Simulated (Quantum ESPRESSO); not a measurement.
# LiVS2: parallel and opposed starts

Aim: find out which collinear order of LiVS2 costs least.

Main program and level: Quantum ESPRESSO 7.5; PBEsol; plane waves with GBRV 1.5 PBEsol potentials, no spin-orbit coupling.

## (1) The starting structure

It takes space group P-3m1 (No. 164, trigonal). Conventional cell: a = 3.380 Å, b = 3.380 Å, c = 6.138 Å, α = 90.00°, β = 90.00°, γ = 120.00°. Nearest to Li lie 6 S at 2.54 Å. Nearest to V lie 6 S at 2.43 Å. Nearest to S lie 3 V at 2.43 Å and 3 Li at 2.54 Å. Farther neighbours and most contacts between anions are not listed.

The cell comes from the Crystallography Open Database.

## (2) Run 1 (ferro +)

The signs are those of the starting moments on the seeded atoms, the atoms that are given a moment.

ASE passes magmoms on as starting_magnetization. pw.x reads values of 1 or more as Bohr magnetons; where all are smaller, it reads them as fractions of the valence charge.

The input, pw.py:

```python
from ase import Atoms
from ase.calculators.espresso import Espresso, EspressoProfile

atoms = Atoms(['Li', 'V', 'S', 'S'],
    cell=[[3.3803, 0.0, 0.0],
         [-1.69015, 2.92742567, 0.0],
         [0.0, 0.0, 6.1381]],
    scaled_positions=[[0.0, 0.0, 0.5],
         [0.0, 0.0, 0.0],
         [0.33333333, 0.66666667, 0.235],
         [0.66666667, 0.33333333, 0.765]],
    pbc=True,
    magmoms=[0.0, 2.0, 0.0, 0.0])
input_data = {
    'control': {'calculation': 'scf', 'prefix': 'pwscf', 'outdir': './tmp', 'disk_io': 'nowf'},
    'system': {'ecutwfc': 40.0, 'ecutrho': 280.0, 'nbnd': 23, 'occupations': 'smearing', 'smearing': 'fd', 'degauss': 0.00367493, 'nspin': 2},
    'electrons': {'conv_thr': 8e-09, 'electron_maxstep': 150, 'mixing_beta': 0.3},
}
atoms.calc = Espresso(
    profile=EspressoProfile(command='mpirun -n 2 pw.x -nk 2', pseudo_dir='pseudo'),
    pseudopotentials={'V': 'v_pbesol_v1.4.uspp.F.UPF', 'S': 's_pbesol_v1.4.uspp.F.UPF', 'Li': 'li_pbesol_v1.4.uspp.F.UPF'},
    input_data=input_data,
    kpts=(8, 8, 4),
    koffset=(0, 0, 0))
energy = atoms.get_potential_energy(force_consistent=True)
print(f'free energy: {energy:.6f} eV')
print('site moments (muB):', atoms.get_magnetic_moments().round(3))
```

The input, espresso.pwi:

```
&CONTROL
   calculation      = 'scf'
   outdir           = './tmp'
   prefix           = 'pwscf'
   disk_io          = 'nowf'
   pseudo_dir       = 'pseudo'
/
&SYSTEM
   nbnd             = 23
   ecutwfc          = 40.0
   ecutrho          = 280.0
   occupations      = 'smearing'
   degauss          = 0.00367493
   smearing         = 'fd'
   nspin            = 2
   starting_magnetization(1) = 0.0
   starting_magnetization(2) = 2.0
   starting_magnetization(3) = 0.0
   ntyp             = 3
   nat              = 4
   ibrav            = 0
/
&ELECTRONS
   electron_maxstep = 150
   conv_thr         = 8e-09
   mixing_beta      = 0.3
/
&IONS
/
&CELL
/
&FCP
/
&RISM
/
ATOMIC_SPECIES
Li  6.94 li_pbesol_v1.4.uspp.F.UPF
V  50.9415 v_pbesol_v1.4.uspp.F.UPF
S  32.06 s_pbesol_v1.4.uspp.F.UPF

K_POINTS automatic
8 8 4  0 0 0

CELL_PARAMETERS angstrom
3.38030000000000 0.00000000000000 0.00000000000000
-1.69015000000000 2.92742567000000 0.00000000000000
0.00000000000000 0.00000000000000 6.13810000000000

ATOMIC_POSITIONS angstrom
Li  0.0000000000 0.0000000000 3.0690500000  
V  0.0000000000 0.0000000000 0.0000000000  
S  -0.0000000169 1.9516171231 1.4424535000  
S  1.6901500169 0.9758085469 4.6956465000
```

Command:

```console
> OMP_NUM_THREADS=1 python3 pw.py > pw.log
```

The program printed:

```text
free energy: -2825.979527 eV
site moments (muB): [ 0.005  1.293 -0.005 -0.005]

--- espresso.pwo ---
Program PWSCF v.7.5 starts

Warning: card &CELL ignored
Warning: card &FCP ignored
Warning: card &RISM ignored

     Message from routine setup:
     using ibrav=0 with symmetry is DISCOURAGED, use correct ibrav instead

     K-points division:     npool     =       2
     Subspace diagonalization in iterative solution of the eigenvalue problem:

     G-vector sticks info
     --------------------
     sticks:   dense  smooth     PW     G-vecs:    dense   smooth      PW
     Sum         793     451    139                32353    14009    2359

     Using Slab Decomposition

     bravais-lattice index     =            0
     lattice parameter (alat)  =       6.3878  a.u.
     unit-cell volume          =     409.8941 (a.u.)^3
     number of atoms/cell      =            4
     number of atomic types    =            3
     number of electrons       =        28.00
     number of Kohn-Sham states=           23
     kinetic-energy cutoff     =      40.0000  Ry
     charge density cutoff     =     280.0000  Ry
     scf convergence threshold =      8.0E-09
     mixing beta               =       0.3000
     number of iterations used =            8  plain     mixing
     Exchange-correlation= SLA  PW   PSX  PSC
                           (   1   4  10   8   0   0   0)

     celldm(1)=   6.387841  celldm(2)=   0.000000  celldm(3)=   0.000000
     celldm(4)=   0.000000  celldm(5)=   0.000000  celldm(6)=   0.000000

     crystal axes: (cart. coord. in units of alat)
               a(1) = (   1.000000   0.000000   0.000000 )
               a(2) = (  -0.500000   0.866025   0.000000 )
               a(3) = (   0.000000   0.000000   1.815845 )

     reciprocal axes: (cart. coord. in units 2 pi/alat)
               b(1) = (  1.000000  0.577350 -0.000000 )
               b(2) = (  0.000000  1.154701  0.000000 )
               b(3) = (  0.000000 -0.000000  0.550708 )

     PseudoPot. # 1 for Li read from file:
     li_pbesol_v1.4.uspp.F.UPF
     Pseudo is Ultrasoft, Zval =  3.0
     Generated by new atomic code, or converted to UPF format
     Using radial grid of  751 points,  5 beta functions with:
                l(1) =   0
                l(2) =   0
                l(3) =   0
                l(4) =   1
                l(5) =   1
     Q(r) pseudized with 10 coefficients,  rinner =    1.150   1.150   1.150

     PseudoPot. # 2 for V  read from file:
     v_pbesol_v1.4.uspp.F.UPF
     Pseudo is Ultrasoft + core correction, Zval = 13.0
     Generated by new atomic code, or converted to UPF format
     Using radial grid of  853 points,  6 beta functions with:
                l(1) =   0
                l(2) =   0
                l(3) =   1
                l(4) =   1
                l(5) =   2
                l(6) =   2
     Q(r) pseudized with  8 coefficients,  rinner =    1.100   1.100   1.100
                                                       1.100   1.100

     PseudoPot. # 3 for S  read from file:
     s_pbesol_v1.4.uspp.F.UPF
     Pseudo is Ultrasoft + core correction, Zval =  6.0
     Generated by new atomic code, or converted to UPF format
     Using radial grid of  907 points,  6 beta functions with:
                l(1) =   0
                l(2) =   0
                l(3) =   1
                l(4) =   1
                l(5) =   2
                l(6) =   2
     Q(r) pseudized with  8 coefficients,  rinner =    1.300   1.300   1.300
                                                       1.300   1.300

     atomic species   valence    mass     pseudopotential
     Li                3.00     6.94000     Li( 1.00)
     V                13.00    50.94150     V ( 1.00)
     S                 6.00    32.06000     S ( 1.00)

     Starting magnetic structure
     atomic species   magnetization
     Li              0.000
     V               0.154
     S               0.000

     12 Sym. Ops., with inversion, found

   Cartesian axes

     site n.     atom                  positions (alat units)
         1        Li     tau(   1) = (   0.0000000   0.0000000   0.9079224  )
         2        V      tau(   2) = (   0.0000000   0.0000000   0.0000000  )
         3        S      tau(   3) = (  -0.0000000   0.5773503   0.4267235  )
         4        S      tau(   4) = (   0.5000000   0.2886751   1.3891212  )

     number of k points=    35  Fermi-Dirac smearing, width (Ry)=  0.0037
                       cart. coord. in units 2pi/alat
        k(    1) = (   0.0000000   0.0000000   0.0000000), wk =   0.0039062
        k(    2) = (   0.0000000   0.0000000   0.1376770), wk =   0.0078125
        k(    3) = (   0.0000000   0.0000000  -0.2753539), wk =   0.0039062
        k(    4) = (   0.0000000   0.1443376   0.0000000), wk =   0.0234375
        k(    5) = (   0.0000000   0.1443376   0.1376770), wk =   0.0234375
        [... 30 further k-points ...]

     Dense  grid:    32353 G-vectors     FFT dimensions: (  36,  36,  64)

     Smooth grid:    14009 G-vectors     FFT dimensions: (  25,  25,  48)

     Check: negative core charge=   -0.000001
     Generating pointlists ...
     new r_m :   0.3100 (alat units)  1.9804 (a.u.) for type    1
     new r_m :   0.2961 (alat units)  1.8917 (a.u.) for type    2
     new r_m :   0.2961 (alat units)  1.8917 (a.u.) for type    3

     Initial potential from superposition of free atoms

     starting charge      27.5480, renormalised to      28.0000

     negative rho (up, down):  5.615E-04 4.100E-04
     Starting wfcs are   23 randomized atomic wfcs

     Self-consistent Calculation

     iteration #  1     ecut=    40.00 Ry     beta= 0.30
     Davidson diagonalization with overlap
     ethr =  1.00E-02,  avg # of iterations =  5.6

     negative rho (up, down):  6.091E-04 6.070E-04

     total energy              =    -207.17223473 Ry
     estimated scf accuracy    <       1.68183660 Ry

     total magnetization       =     0.87 Bohr mag/cell
     absolute magnetization    =     0.93 Bohr mag/cell

     iteration #  2     ecut=    40.00 Ry     beta= 0.30
     Davidson diagonalization with overlap
     ethr =  6.01E-03,  avg # of iterations =  2.2

     negative rho (up, down):  4.476E-04 5.810E-04

     total energy              =    -207.14272988 Ry
     estimated scf accuracy    <       4.37347644 Ry

     total magnetization       =     1.68 Bohr mag/cell
     absolute magnetization    =     1.97 Bohr mag/cell

     iteration #  3     ecut=    40.00 Ry     beta= 0.30
     Davidson diagonalization with overlap
     ethr =  6.01E-03,  avg # of iterations =  1.2

     negative rho (up, down):  4.095E-04 6.495E-04

     total energy              =    -207.70500693 Ry
     estimated scf accuracy    <       0.19181949 Ry

     total magnetization       =     1.18 Bohr mag/cell
     absolute magnetization    =     1.26 Bohr mag/cell

     [... further iterations left out ...]

     iteration # 15     ecut=    40.00 Ry     beta= 0.30
     Davidson diagonalization with overlap
     ethr =  3.85E-09,  avg # of iterations =  1.0

     negative rho (up, down):  1.441E-04 9.567E-04

     total energy              =    -207.70566920 Ry
     estimated scf accuracy    <       0.00000064 Ry

     total magnetization       =     1.54 Bohr mag/cell
     absolute magnetization    =     1.63 Bohr mag/cell

     iteration # 16     ecut=    40.00 Ry     beta= 0.30
     Davidson diagonalization with overlap
     ethr =  2.28E-09,  avg # of iterations =  2.9

     negative rho (up, down):  1.462E-04 9.549E-04

     total energy              =    -207.70568153 Ry
     estimated scf accuracy    <       0.00000013 Ry

     total magnetization       =     1.57 Bohr mag/cell
     absolute magnetization    =     1.66 Bohr mag/cell

     iteration # 17     ecut=    40.00 Ry     beta= 0.30
     Davidson diagonalization with overlap
     ethr =  4.72E-10,  avg # of iterations =  2.3

     negative rho (up, down):  1.464E-04 9.547E-04

     total energy              =    -207.70568237 Ry
     estimated scf accuracy    <       0.00000003 Ry

     total magnetization       =     1.56 Bohr mag/cell
     absolute magnetization    =     1.65 Bohr mag/cell

     iteration # 18     ecut=    40.00 Ry     beta= 0.30
     Davidson diagonalization with overlap
     ethr =  1.03E-10,  avg # of iterations =  2.1

     negative rho (up, down):  1.466E-04 9.545E-04

     Magnetic moment per site  (integrated on atomic sphere of radius R)
     atom   1 (R=0.310)  charge=  2.3784  magn=  0.0050
     atom   2 (R=0.296)  charge= 10.7987  magn=  1.2926
     atom   3 (R=0.296)  charge=  4.2084  magn= -0.0052
     atom   4 (R=0.296)  charge=  4.2084  magn= -0.0052

     End of self-consistent calculation

     [... lines left out ...]
     the Fermi energy is     9.0282 ev

!    total energy              =    -207.70568239 Ry
     estimated scf accuracy    <          1.9E-09 Ry
     smearing contrib. (-TS)   =      -0.00261353 Ry
     internal energy E=F+TS    =    -207.70306886 Ry

     The total energy is F=E-TS. E is the sum of the following terms:
     one-electron contribution =    -105.63147598 Ry
     hartree contribution      =      61.63513631 Ry
     xc contribution           =     -39.62058097 Ry
     ewald contribution        =    -124.08614822 Ry

     total magnetization       =     1.56 Bohr mag/cell
     absolute magnetization    =     1.65 Bohr mag/cell

     convergence has been achieved in  18 iterations

=------------------------------------------------------------------------------=
   JOB DONE.
=------------------------------------------------------------------------------=
```

It took 33 s on 2 MPI ranks of Arm Neoverse V2, shared host; peak memory 0.38 GiB.

Spin moment in the atom's sphere by atom:

```csv
atom,spin moment in the atom's sphere (μB)
Li1,0.01
V2,1.29
S3,-0.01
S4,-0.01
```

This step gave:

| Quantity | Value |
| --- | --- |
| smearing term TS | 0.03556 eV |
| magnetization | 1.562 μB |
| absolute magnetization | 1.65 μB |
| final state | ferromagnetic |

(Continued in part 2 of 2.)

[Logs and program files are shortened in this print: banners, set-up blocks, solver, clock and traceback lines can be left out without a mark of their own.]

[Logs are printed without paths, hosts, clocks, repeated set-up lines and the standing remarks that a program may print on its own settings, such as how far it seeks lower states.]

[Hosts, paths, dates, database ids (printed as entryN), source tags and the programs' standing remarks are cut or masked in the printed files.]

[Where a cell is said to come from a database of computed structures, the database is the Materials Project.]
